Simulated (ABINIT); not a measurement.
## SiC (Moissanite 3C): shift of the fundamental gap against temperature, fitted and tested on a withheld row

System: SiC (Moissanite 3C), 1 Si and 1 C in the cell, space group F-43m. Cell as run: a = 3.082, b = 3.082, c = 3.082 Å, angles 60.0, 60.0, 60.0°, 2 atoms. From the study “Zero-point renormalisation of the gap of SiC (Moissanite 3C) by perturbation theory”.

Method: DFT LDA, scalar-relativistic, plane waves, PseudoDojo norm-conserving pseudopotentials (ABINIT 10.8.3). Settings shared by all rows: cutoff 41 Ha, 24×24×24 k-mesh, fixed occupations, 4×4×4 q-mesh, fine mesh 24×24×24, 14 bands, sternheimer 1, zcut 0.01 eV, froehlich correction on. The Fröhlich pole makes the plain sum converge as a + b/N at large N. The last two meshes, N = 16 and 24, extrapolate to a = -166 meV, against -173 meV with the analytic term on the densest mesh; coarser meshes do not yet follow the law. Without the analytic Fröhlich term at the zone centre the densest mesh gives -148 meV against -173 meV with it. The difference is the size of the analytic term on this mesh.

Non-adiabatic Allen-Heine-Cardona theory, fixed cell.

The table, with one value held back:

```
temperature (K)  shift of the fundamental gap (meV)
              0                                -173
            100                                -175
            200                                -182
            300                                   ?
            400                                -221
            500                                -247
            600                                -277
            700                                -308
            800                                -341
```

Choose a law, fit it, and give the withheld shift of the fundamental gap (temperature = 300 K).

**Law.** In a one-oscillator model the gap shift follows the Bose–Einstein number n = 1/(exp(Θ/T) − 1). A scan over Θ on the fitted rows gives the least misfit at Θ = 770 K, and the rest is a straight line in n. In symbols, ΔE = c0 + c1 n, with shift of the fundamental gap in meV.

**Fit.** Least squares on 8 rows: the means are 0.245766 for n and -240.5 for the value; the sums about the means are Sxx = 0.398685 and Sxy = -106.918. So c1 = Sxy/Sxx = -268.18 and c0 = -240.5 − c1 × 0.245766 = -174.59.

```
temperature (K)         n  computed     fit  computed − fit
              0         0      -173  -174.6             1.6
            100  4.530e-4      -175  -174.7            -0.3
            200  0.021742      -182  -180.4            -1.6
            400   0.17079      -221  -220.4            -0.6
            500   0.27288      -247  -247.8             0.8
            600   0.38334      -277  -277.4             0.4
            700   0.49896      -308  -308.4             0.4
            800   0.61796      -341  -340.3            -0.7
```

An adiabatic single oscillator would have c0 = c1/2 = -134 meV; the fit has c0 = -175 meV. The two need not agree: several modes take part, and in a polar crystal a non-adiabatic part adds to the shift at all temperatures.

**Prediction.** At temperature = 300 K, n = 0.083178, so the law predicts -196.9 meV. The computed value is -199 meV, 2.1 below the prediction (1.1 % of it). The row lies between fitted rows, so this is an interpolation. The miss is 2.3 times the rms residual of the fit, 0.9.

Measured cost of this study's runs, whether or not they are used above (ABINIT, LDA, SiC, 2 atoms, cutoff 41 Ha, q-mesh 4×4×4), all on 4 MPI ranks of Arm Neoverse V1, shared host:

| run | k-mesh | dense mesh | wall time |
| --- | --- | --- | --- |
| phonons and first-order potentials by linear response | 8×8×8 | – | 14 min |
| electron-phonon self-energy | 24×24×24 | 24×24×24 | 82 s |

Each time is that of one step. Some steps read the files of earlier runs, which need not all be listed here.

[Launcher and loader lines and one remark on files are left out of these logs.]

[Logs are printed without paths, hosts, clocks, repeated set-up lines and the standing remarks that a program may print on its own settings, such as how far it seeks lower states.]

[Hosts, paths, dates, database ids (printed as entryN), source tags and the programs' standing remarks are cut or masked in the printed files.]
